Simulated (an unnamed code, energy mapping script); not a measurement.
# MnS (Browneite): exchange couplings from total energies

How strongly do the moments of MnS (Browneite) couple under PBE+U (4 eV)? The plan is to run several orders and fit a Heisenberg model.

Calculated with the unnamed code; PBE with U = 4 eV on Mn d, ortho-atomic projectors; plane waves, U on orthogonalised atomic orbitals unless named otherwise, collinear spin, no spin–orbit coupling.

Most raw output is cut from this account.

## (1) The starting structure

Symmetry: F-43m, No. 216, cubic system. The conventional cell has a = 5.600 Å, b = 5.600 Å, c = 5.600 Å, α = 90.00°, β = 90.00°, γ = 90.00°. Mn has 4 S at 2.42 Å nearest. Nearest to S lie 4 Mn at 2.42 Å. Farther neighbours and most contacts between anions are not listed.

The U corrects the self-interaction that lets semilocal functionals spread d and f electrons too far. Its value here is typed, not computed.

## (2) Probe run

One run in the crystal's own cell, under PBE with U = 3.6 eV on Mn d, ortho-atomic projectors, shows which elements keep a moment. Transition or f elements with 0.3 μB or more enter the spin model; moments induced on other atoms do not.

input.yaml reads:

```yaml
crystal:
  lattice:
    - [0.0, 2.8, 2.8]
    - [2.8, 0.0, 2.8]
    - [2.8, 2.8, 0.0]
  atoms:
    - { symbol: Mn, position: [0.0, 0.0, 0.0], spin: 4.5 }
    - { symbol: S, position: [0.25, 0.25, 0.25] }
magnetization:
  spin_polarized: true
kpoints:
  mp_grid: { grid: [8, 8, 8] }
hamiltonian:
  xc: pbe
  hubbard:
    sites: [{ species: Mn, l: d, u_eff: 3.6 }]
    projectors: ortho-atomic
scf:
  occupations: { method: fermi_dirac, width: 0.05 }
output:
  eigenvalues: true
```

The run is started by

```bash
$ dft run input.yaml --threads 4 --pin off --max-ram 8192MiB --backend cpu --events-out ev --progress --plain --runs-dir out
```

It took 1.2 s on 4 threads of Arm Neoverse V2, shared host; peak memory 0.32 GiB; 4.2 s of CPU time.

Spin moment in the sphere by atom:

```tsv
atom	spin moment in the sphere (μB)
Mn1	4.34
S2	0.06
```

The run ends ferromagnetic; Mn carries the moments.

## (3) Seed run in the crystal's own cell

A corrected shell can settle in several orbital fillings. One parallel run, with an occupation width a fifth wider than the orders use, therefore is to supply the occupation matrices. All orders start from them.

input.yaml, the sections that differ from step 2:

```yaml
hamiltonian:
  xc: pbe
  hubbard:
    sites: [{ species: Mn, l: d, u_eff: 4.0 }]
    projectors: ortho-atomic
scf:
  occupations: { method: fermi_dirac, width: 0.06 }
# crystal, magnetization, kpoints, output: as in step 2
```

Wall time 1.2 s (4 threads); peak memory 0.32 GiB; 4.1 s of CPU time.

Read from the output:

| Property | Result |
| --- | --- |
| final state | ferromagnetic |
| electrons in the corrected shells | 5.257 e |
| largest moment | 4.353 μB |

## (4) Run 1 (parallel; cell A, 4 atoms)

The parallel order is the zero of energy for this cell and mesh.

input.yaml reads:

```yaml
crystal:
  lattice:
    - [0.0, -2.8, -2.8]
    - [0.0, 2.8, -2.8]
    - [5.6, 0.0, 0.0]
  atoms:
    - { symbol: Mn, position: [0.5, 0.5, 0.5], spin: 4.5 }
    - { symbol: Mn, position: [0.0, 0.0, 0.0], spin: 4.5 }
    - { symbol: S, position: [0.0, 0.5, 0.75] }
    - { symbol: S, position: [0.5, 0.0, 0.25] }
magnetization:
  spin_polarized: true
kpoints:
  mp_grid: { grid: [7, 7, 5] }
hamiltonian:
  xc: pbe
  hubbard:
    sites:
      - { species: Mn, l: d, u_eff: 4.0 }
      - { site: 0, l: d, u_eff: 4.0, starting_ns: [{ spin: up, occupation_matrix: mn1_major }, { spin: down, occupation_matrix: mn1_minor }] }
      - { site: 1, l: d, u_eff: 4.0, starting_ns: [{ spin: up, occupation_matrix: mn1_major }, { spin: down, occupation_matrix: mn1_minor }] }
    projectors: ortho-atomic
    occupation_matrices:
      mn1_major:
        matrix:
          - [0.996, 0.0, 0.0, 0.0, 0.0]
          - [0.0, 0.993, 0.0, 0.0, 0.0]
          - [0.0, 0.0, 0.993, 0.0, 0.0]
          - [0.0, 0.0, 0.0, 0.996, 0.0]
          - [0.0, 0.0, 0.0, 0.0, 0.993]
      mn1_minor:
        matrix:
          - [0.025, 0.0, 0.0, 0.0, 0.0]
          - [0.0, 0.078, 0.0, 0.0, 0.0]
          - [0.0, 0.0, 0.078, 0.0, 0.0]
          - [0.0, 0.0, 0.0, 0.025, 0.0]
          - [0.0, 0.0, 0.0, 0.0, 0.078]
scf:
  occupations: { method: fermi_dirac, width: 0.05 }
output:
  eigenvalues: true
  write_density: true
  write_potential: true
  elf: true
  volumetric_format: npy
```

It took 5.5 s on 4 threads; peak memory 0.42 GiB; 20 s of CPU time.

Spin moment in the sphere by atom:

```tsv
atom	spin moment in the sphere (μB)
Mn1	4.35
Mn2	4.35
S3	0.05
S4	0.05
```

The run ends ferromagnetic.

Spin density in the ac plane of the conventional cell at fractional y = 0.000, with atoms of Mn within 0.2 Å of it.

Values in e/Å³, 16 rows by 16 columns, each cell a mean:
```
5.5 2.1 0.4 0.1 0.0 0.0 0.0 0.0 0.0 0.0 0.0 0.0 0.0 0.2 1.0 4.0
1.3 0.6 0.2 0.1 0.0 0.0 0.0 0.0 0.0 0.0 0.0 0.0 0.0 0.1 0.3 1.0
0.2 0.1 0.1 0.0 0.0 0.0 0.0 0.0 0.0 0.0 0.0 0.0 0.0 0.0 0.1 0.2
0.1 0.0 0.0 0.0 0.0 0.0 0.0 0.0 0.0 0.0 0.0 0.0 0.0 0.0 0.0 0.0
0.0 0.0 0.0 0.0 0.0 0.0 0.1 0.1 0.1 0.1 0.0 0.0 0.0 0.0 0.0 0.0
0.0 0.0 0.0 0.0 0.0 0.1 0.2 0.4 0.5 0.3 0.1 0.0 0.0 0.0 0.0 0.0
0.0 0.0 0.0 0.0 0.0 0.1 0.6 2.1 2.9 1.2 0.3 0.1 0.0 0.0 0.0 0.0
0.0 0.0 0.0 0.0 0.1 0.2 1.3 5.5 7.5 2.8 0.5 0.1 0.0 0.0 0.0 0.0
0.0 0.0 0.0 0.0 0.0 0.2 1.0 4.0 5.5 2.1 0.4 0.1 0.0 0.0 0.0 0.0
0.0 0.0 0.0 0.0 0.0 0.1 0.3 1.0 1.3 0.6 0.2 0.1 0.0 0.0 0.0 0.0
0.0 0.0 0.0 0.0 0.0 0.0 0.1 0.2 0.2 0.1 0.1 0.0 0.0 0.0 0.0 0.0
0.0 0.0 0.0 0.0 0.0 0.0 0.0 0.0 0.1 0.0 0.0 0.0 0.0 0.0 0.0 0.0
0.1 0.1 0.0 0.0 0.0 0.0 0.0 0.0 0.0 0.0 0.0 0.0 0.0 0.0 0.1 0.1
0.5 0.3 0.1 0.0 0.0 0.0 0.0 0.0 0.0 0.0 0.0 0.0 0.0 0.1 0.2 0.4
2.9 1.2 0.3 0.1 0.0 0.0 0.0 0.0 0.0 0.0 0.0 0.0 0.0 0.1 0.6 2.1
7.5 2.8 0.5 0.1 0.0 0.0 0.0 0.0 0.0 0.0 0.0 0.0 0.1 0.2 1.3 5.5
```
Columns run along a (5.6 Å), rows up along c (5.6 Å), edges of the conventional cell, whose origin can differ from the input's. Atoms in or near the plane, at fractional coordinates: Mn at (0.50, 0.50), Mn at (0.00, 0.00).

ELF in the ac plane of the conventional cell at fractional y = 0.000, with atoms of Mn within 0.2 Å of it. It is the smooth field of the valence electrons, not physical close to the nuclei.

Ten even steps from '0' (0.01) to '9' (0.86), each cell a mean:
```
9631100000011158
5322321000122125
2124542001344311
1235653112456421
0135542111355421
0123322332234310
0011214775212100
0000125997311000
0001115896311000
0012212553223210
0134431121245420
1245642112356531
1135542101355421
3223431001233223
7521210000112147
9731100000001259
```
Columns run along a (5.6 Å), rows up along c (5.6 Å), edges of the conventional cell, whose origin can differ from the input's. Atoms in or near the plane, at fractional coordinates: Mn at (0.50, 0.50), Mn at (0.00, 0.00).

## (5) Run 2 (compensated +−; cell A, 4 atoms)

This order reverses 8 of the 12 neighbours at 3.96 Å, 0 of the 6 neighbours at 5.60 Å and 16 of the 24 neighbours at 6.86 Å, counted for an average magnetic atom.

Changes to input.yaml since step 4:

```diff
@@ -7,3 +7,3 @@
     - { symbol: Mn, position: [0.5, 0.5, 0.5], spin: 4.5 }
-    - { symbol: Mn, position: [0.0, 0.0, 0.0], spin: 4.5 }
+    - { symbol: Mn, position: [0.0, 0.0, 0.0], spin: -4.5 }
     - { symbol: S, position: [0.0, 0.5, 0.75] }
@@ -20,3 +20,3 @@
       - { site: 0, l: d, u_eff: 4.0, starting_ns: [{ spin: up, occupation_matrix: mn1_major }, { spin: down, occupation_matrix: mn1_minor }] }
-      - { site: 1, l: d, u_eff: 4.0, starting_ns: [{ spin: up, occupation_matrix: mn1_major }, { spin: down, occupation_matrix: mn1_minor }] }
+      - { site: 1, l: d, u_eff: 4.0, starting_ns: [{ spin: up, occupation_matrix: mn1_minor }, { spin: down, occupation_matrix: mn1_major }] }
     projectors: ortho-atomic
```

Elapsed: 5.5 s, on 4 threads; peak memory 0.43 GiB.

Spin moment in the sphere by atom:

```tsv
atom	spin moment in the sphere (μB)
Mn1	4.28
Mn2	-4.28
S3	0.00
S4	0.00
```

The run ends antiferromagnetic, 104.45 meV a magnetic atom below the parallel order of its cell.

Spin density in the ac plane of the conventional cell at fractional y = 0.000, with atoms of Mn within 0.2 Å of it.

Ten even steps from '_' (-7.4 e/Å³) to '@' (7.4 e/Å³), each cell a mean:
```
..--==========================::
================================
============++++++++++==========
==========++++++++++++++========
======++++++++++++++++++++======
====++++++++++++++++++++++++++==
++++++++++++++****++++++++++++++
++++++++++++++%%@@**++++++++++++
++++++++++++++##%%**++++++++++++
++++++++++++++++++++++++++++++++
======++++++++++++++++++++++====
========++++++++++++++++++======
==========++++++++++++==========
==============++++++============
--============================--
__--==========================..
```
Columns run along a (5.6 Å), rows up along c (5.6 Å), edges of the conventional cell, whose origin can differ from the input's. Atoms in or near the plane, at fractional coordinates: Mn at (0.50, 0.50), Mn at (0.00, 0.00).

ELF in the ac plane of the conventional cell at fractional y = 0.000, with atoms of Mn within 0.2 Å of it. It is the smooth field of the valence electrons, not physical close to the nuclei.

Values, 16 rows by 16 columns, each cell a mean:
```
0.80 0.60 0.27 0.13 0.13 0.09 0.04 0.02 0.01 0.03 0.06 0.12 0.13 0.17 0.45 0.74
0.50 0.35 0.18 0.21 0.26 0.21 0.11 0.04 0.03 0.07 0.16 0.25 0.25 0.17 0.25 0.45
0.18 0.16 0.22 0.38 0.44 0.37 0.21 0.09 0.07 0.14 0.30 0.42 0.43 0.30 0.17 0.17
0.11 0.18 0.34 0.50 0.54 0.45 0.26 0.13 0.11 0.19 0.36 0.51 0.54 0.43 0.25 0.13
0.09 0.18 0.35 0.49 0.50 0.38 0.21 0.13 0.13 0.16 0.30 0.46 0.51 0.43 0.25 0.12
0.05 0.11 0.23 0.35 0.34 0.22 0.18 0.27 0.31 0.22 0.18 0.29 0.36 0.30 0.16 0.06
0.02 0.05 0.11 0.17 0.18 0.16 0.35 0.61 0.67 0.48 0.22 0.16 0.19 0.14 0.07 0.03
0.01 0.02 0.05 0.09 0.11 0.18 0.50 0.80 0.86 0.67 0.31 0.12 0.10 0.06 0.03 0.01
0.01 0.03 0.06 0.12 0.13 0.17 0.45 0.74 0.80 0.60 0.27 0.13 0.13 0.09 0.04 0.02
0.03 0.07 0.16 0.25 0.25 0.17 0.25 0.45 0.50 0.35 0.18 0.21 0.26 0.21 0.11 0.04
0.07 0.14 0.30 0.42 0.43 0.30 0.17 0.17 0.18 0.16 0.22 0.38 0.44 0.37 0.21 0.09
0.11 0.19 0.36 0.51 0.54 0.43 0.25 0.13 0.11 0.18 0.34 0.50 0.54 0.45 0.26 0.13
0.13 0.16 0.30 0.46 0.51 0.43 0.25 0.12 0.09 0.18 0.35 0.49 0.50 0.38 0.21 0.13
0.31 0.22 0.18 0.29 0.36 0.30 0.16 0.06 0.05 0.11 0.23 0.35 0.34 0.22 0.18 0.27
0.67 0.48 0.22 0.16 0.19 0.14 0.07 0.03 0.02 0.05 0.11 0.17 0.18 0.16 0.35 0.61
0.86 0.67 0.31 0.12 0.10 0.06 0.03 0.01 0.01 0.02 0.05 0.09 0.11 0.18 0.50 0.80
```
Columns run along a (5.6 Å), rows up along c (5.6 Å), edges of the conventional cell, whose origin can differ from the input's. Atoms in or near the plane, at fractional coordinates: Mn at (0.50, 0.50), Mn at (0.00, 0.00).

## (6) Order 3: parallel, cell B of 4 atoms

The parallel order again, as the reference for this cell.

This run holds the same structure in another cell (c 5.600 → 6.859 Å, α 90.0 → 73.2°, β 90.0 → 73.2°, γ 90.0 → 60.0°).

input.yaml reads:

```yaml
crystal:
  lattice:
    - [0.0, -2.8, -2.8]
    - [-2.8, 0.0, -2.8]
    - [2.8, 2.8, -5.6]
  atoms:
    - { symbol: Mn, position: [0.5, 0.5, 0.5], spin: 4.5 }
    - { symbol: Mn, position: [0.0, 0.0, 0.0], spin: 4.5 }
    - { symbol: S, position: [0.125, 0.125, 0.625] }
    - { symbol: S, position: [0.625, 0.625, 0.125] }
magnetization:
  spin_polarized: true
kpoints:
  mp_grid: { grid: [8, 8, 8] }
hamiltonian:
  xc: pbe
  hubbard:
    sites:
      - { species: Mn, l: d, u_eff: 4.0 }
      - { site: 0, l: d, u_eff: 4.0, starting_ns: [{ spin: up, occupation_matrix: mn1_major }, { spin: down, occupation_matrix: mn1_minor }] }
      - { site: 1, l: d, u_eff: 4.0, starting_ns: [{ spin: up, occupation_matrix: mn1_major }, { spin: down, occupation_matrix: mn1_minor }] }
    projectors: ortho-atomic
    occupation_matrices:
      mn1_major:
        matrix:
          - [0.996, 0.0, 0.0, 0.0, 0.0]
          - [0.0, 0.993, 0.0, 0.0, 0.0]
          - [0.0, 0.0, 0.993, 0.0, 0.0]
          - [0.0, 0.0, 0.0, 0.996, 0.0]
          - [0.0, 0.0, 0.0, 0.0, 0.993]
      mn1_minor:
        matrix:
          - [0.025, 0.0, 0.0, 0.0, 0.0]
          - [0.0, 0.078, 0.0, 0.0, 0.0]
          - [0.0, 0.0, 0.078, 0.0, 0.0]
          - [0.0, 0.0, 0.0, 0.025, 0.0]
          - [0.0, 0.0, 0.0, 0.0, 0.078]
scf:
  occupations: { method: fermi_dirac, width: 0.05 }
output:
  eigenvalues: true
```

Run time: 11 s. Hardware: 4 threads; peak memory 0.56 GiB; 41 s of CPU time.

The run ends ferromagnetic. For each magnetic atom its energy differs from the parallel run of the first cell by -0.05 meV, an error that one common reference would have brought in.

## (7) Run 4 (compensated +−; cell B, 4 atoms)

This order reverses 6 of the 12 neighbours at 3.96 Å, 6 of the 6 neighbours at 5.60 Å and 12 of the 24 neighbours at 6.86 Å, counted for an average magnetic atom.

Changes to input.yaml since step 6:

```diff
@@ -7,3 +7,3 @@
     - { symbol: Mn, position: [0.5, 0.5, 0.5], spin: 4.5 }
-    - { symbol: Mn, position: [0.0, 0.0, 0.0], spin: 4.5 }
+    - { symbol: Mn, position: [0.0, 0.0, 0.0], spin: -4.5 }
     - { symbol: S, position: [0.125, 0.125, 0.625] }
@@ -20,3 +20,3 @@
       - { site: 0, l: d, u_eff: 4.0, starting_ns: [{ spin: up, occupation_matrix: mn1_major }, { spin: down, occupation_matrix: mn1_minor }] }
-      - { site: 1, l: d, u_eff: 4.0, starting_ns: [{ spin: up, occupation_matrix: mn1_major }, { spin: down, occupation_matrix: mn1_minor }] }
+      - { site: 1, l: d, u_eff: 4.0, starting_ns: [{ spin: up, occupation_matrix: mn1_minor }, { spin: down, occupation_matrix: mn1_major }] }
     projectors: ortho-atomic
```

Wall time 12 s (4 threads); peak memory 0.58 GiB.

The run ends antiferromagnetic, 80.40 meV a magnetic atom below the parallel order of its cell.

## (8) Order 5: parallel, cell C of 6 atoms

input.yaml reads:

```yaml
crystal:
  lattice:
    - [0.0, -2.8, -2.8]
    - [-5.6, 0.0, 0.0]
    - [2.8, 5.6, -2.8]
  atoms:
    - { symbol: Mn, position: [0.666666667, 0.666666667, 0.333333333], spin: 4.5 }
    - { symbol: Mn, position: [0.333333333, 0.333333333, 0.666666667], spin: 4.5 }
    - { symbol: Mn, position: [0.0, 0.0, 0.0], spin: 4.5 }
    - { symbol: S, position: [0.166666667, 0.416666667, 0.333333333] }
    - { symbol: S, position: [0.833333333, 0.083333333, 0.666666667] }
    - { symbol: S, position: [0.5, 0.75, 0.0] }
magnetization:
  spin_polarized: true
kpoints:
  mp_grid: { grid: [7, 7, 7] }
hamiltonian:
  xc: pbe
  hubbard:
    sites:
      - { species: Mn, l: d, u_eff: 4.0 }
      - { site: 0, l: d, u_eff: 4.0, starting_ns: [{ spin: up, occupation_matrix: mn1_major }, { spin: down, occupation_matrix: mn1_minor }] }
      - { site: 1, l: d, u_eff: 4.0, starting_ns: [{ spin: up, occupation_matrix: mn1_major }, { spin: down, occupation_matrix: mn1_minor }] }
      - { site: 2, l: d, u_eff: 4.0, starting_ns: [{ spin: up, occupation_matrix: mn1_major }, { spin: down, occupation_matrix: mn1_minor }] }
    projectors: ortho-atomic
    occupation_matrices:
      mn1_major:
        matrix:
          - [0.996, 0.0, 0.0, 0.0, 0.0]
          - [0.0, 0.993, 0.0, 0.0, 0.0]
          - [0.0, 0.0, 0.993, 0.0, 0.0]
          - [0.0, 0.0, 0.0, 0.996, 0.0]
          - [0.0, 0.0, 0.0, 0.0, 0.993]
      mn1_minor:
        matrix:
          - [0.025, 0.0, 0.0, 0.0, 0.0]
          - [0.0, 0.078, 0.0, 0.0, 0.0]
          - [0.0, 0.0, 0.078, 0.0, 0.0]
          - [0.0, 0.0, 0.0, 0.025, 0.0]
          - [0.0, 0.0, 0.0, 0.0, 0.078]
scf:
  occupations: { method: fermi_dirac, width: 0.05 }
output:
  eigenvalues: true
```

It took 24 s on 4 threads; peak memory 0.85 GiB; 92 s of CPU time.

The run ends ferromagnetic. For each magnetic atom its energy differs from the parallel run of the first cell by -0.06 meV, an error that one common reference would have brought in.

## (9) Uncompensated ++− start in cell C (6 atoms)

This order reverses 6.67 of the 12 neighbours at 3.96 Å, 2.67 of the 6 neighbours at 5.60 Å and 8 of the 24 neighbours at 6.86 Å, counted for an average magnetic atom.

Changes to input.yaml since step 8:

```diff
@@ -8,3 +8,3 @@
     - { symbol: Mn, position: [0.333333333, 0.333333333, 0.666666667], spin: 4.5 }
-    - { symbol: Mn, position: [0.0, 0.0, 0.0], spin: 4.5 }
+    - { symbol: Mn, position: [0.0, 0.0, 0.0], spin: -4.5 }
     - { symbol: S, position: [0.166666667, 0.416666667, 0.333333333] }
@@ -23,3 +23,3 @@
       - { site: 1, l: d, u_eff: 4.0, starting_ns: [{ spin: up, occupation_matrix: mn1_major }, { spin: down, occupation_matrix: mn1_minor }] }
-      - { site: 2, l: d, u_eff: 4.0, starting_ns: [{ spin: up, occupation_matrix: mn1_major }, { spin: down, occupation_matrix: mn1_minor }] }
+      - { site: 2, l: d, u_eff: 4.0, starting_ns: [{ spin: up, occupation_matrix: mn1_minor }, { spin: down, occupation_matrix: mn1_major }] }
     projectors: ortho-atomic
```

It took 26 s on 4 threads; peak memory 0.89 GiB; 1.7 min of CPU time.

The run ends ferrimagnetic, 89.07 meV a magnetic atom below the parallel order of its cell.

## (10) Order 7: parallel, cell D of 6 atoms

A new cell needs its own zero of energy.

This run holds the same structure in another cell (b 5.600 → 3.960 Å, c 6.859 → 9.699 Å, α 114.1 → 90.0°, β 106.8 → 90.0°, γ 90.0 → 120.0°).

input.yaml reads:

```yaml
crystal:
  lattice:
    - [0.0, 2.8, 2.8]
    - [-2.8, 0.0, -2.8]
    - [-5.6, -5.6, 5.6]
  atoms:
    - { symbol: Mn, position: [0.0, 0.0, 0.0], spin: 4.5 }
    - { symbol: Mn, position: [0.333333333, 0.666666667, 0.666666667], spin: 4.5 }
    - { symbol: Mn, position: [0.666666667, 0.333333333, 0.333333333], spin: 4.5 }
    - { symbol: S, position: [0.333333333, 0.666666667, 0.916666667] }
    - { symbol: S, position: [0.666666667, 0.333333333, 0.583333333] }
    - { symbol: S, position: [0.0, 0.0, 0.25] }
magnetization:
  spin_polarized: true
kpoints:
  mp_grid: { grid: [8, 8, 3] }
hamiltonian:
  xc: pbe
  hubbard:
    sites:
      - { species: Mn, l: d, u_eff: 4.0 }
      - { site: 0, l: d, u_eff: 4.0, starting_ns: [{ spin: up, occupation_matrix: mn1_major }, { spin: down, occupation_matrix: mn1_minor }] }
      - { site: 1, l: d, u_eff: 4.0, starting_ns: [{ spin: up, occupation_matrix: mn1_major }, { spin: down, occupation_matrix: mn1_minor }] }
      - { site: 2, l: d, u_eff: 4.0, starting_ns: [{ spin: up, occupation_matrix: mn1_major }, { spin: down, occupation_matrix: mn1_minor }] }
    projectors: ortho-atomic
    occupation_matrices:
      mn1_major:
        matrix:
          - [0.996, 0.0, 0.0, 0.0, 0.0]
          - [0.0, 0.993, 0.0, 0.0, 0.0]
          - [0.0, 0.0, 0.993, 0.0, 0.0]
          - [0.0, 0.0, 0.0, 0.996, 0.0]
          - [0.0, 0.0, 0.0, 0.0, 0.993]
      mn1_minor:
        matrix:
          - [0.025, 0.0, 0.0, 0.0, 0.0]
          - [0.0, 0.078, 0.0, 0.0, 0.0]
          - [0.0, 0.0, 0.078, 0.0, 0.0]
          - [0.0, 0.0, 0.0, 0.025, 0.0]
          - [0.0, 0.0, 0.0, 0.0, 0.078]
scf:
  occupations: { method: fermi_dirac, width: 0.05 }
output:
  eigenvalues: true
```

Wall time 8.8 s (4 threads); peak memory 0.56 GiB; 34 s of CPU time.

The run ends ferromagnetic. For each magnetic atom its energy differs from the parallel run of the first cell by -0.02 meV, an error that one common reference would have brought in.

## (11) Run 8 (uncompensated ++−; cell D, 6 atoms)

This order reverses 4 of the 12 neighbours at 3.96 Å, 4 of the 6 neighbours at 5.60 Å and 12 of the 24 neighbours at 6.86 Å, counted for an average magnetic atom.

Changes to input.yaml since step 10:

```diff
@@ -8,3 +8,3 @@
     - { symbol: Mn, position: [0.333333333, 0.666666667, 0.666666667], spin: 4.5 }
-    - { symbol: Mn, position: [0.666666667, 0.333333333, 0.333333333], spin: 4.5 }
+    - { symbol: Mn, position: [0.666666667, 0.333333333, 0.333333333], spin: -4.5 }
     - { symbol: S, position: [0.333333333, 0.666666667, 0.916666667] }
@@ -23,3 +23,3 @@
       - { site: 1, l: d, u_eff: 4.0, starting_ns: [{ spin: up, occupation_matrix: mn1_major }, { spin: down, occupation_matrix: mn1_minor }] }
-      - { site: 2, l: d, u_eff: 4.0, starting_ns: [{ spin: up, occupation_matrix: mn1_major }, { spin: down, occupation_matrix: mn1_minor }] }
+      - { site: 2, l: d, u_eff: 4.0, starting_ns: [{ spin: up, occupation_matrix: mn1_minor }, { spin: down, occupation_matrix: mn1_major }] }
     projectors: ortho-atomic
```

Elapsed: 8.6 s, on 4 threads; peak memory 0.58 GiB.

The run ends ferrimagnetic, 54.70 meV a magnetic atom below the parallel order of its cell.

[end of part 1 of 2]

[Logs and program files are shortened in this print: banners, set-up blocks, solver, clock and traceback lines can be left out without a mark of their own.]

[Logs are printed without paths, hosts, clocks, repeated set-up lines and the standing remarks that a program may print on its own settings, such as how far it seeks lower states.]

[Hosts, paths, dates, database ids (printed as entryN), source tags and the programs' standing remarks are cut or masked in the printed files.]

[Where a cell is said to come from a database of computed structures, the database is the Materials Project.]
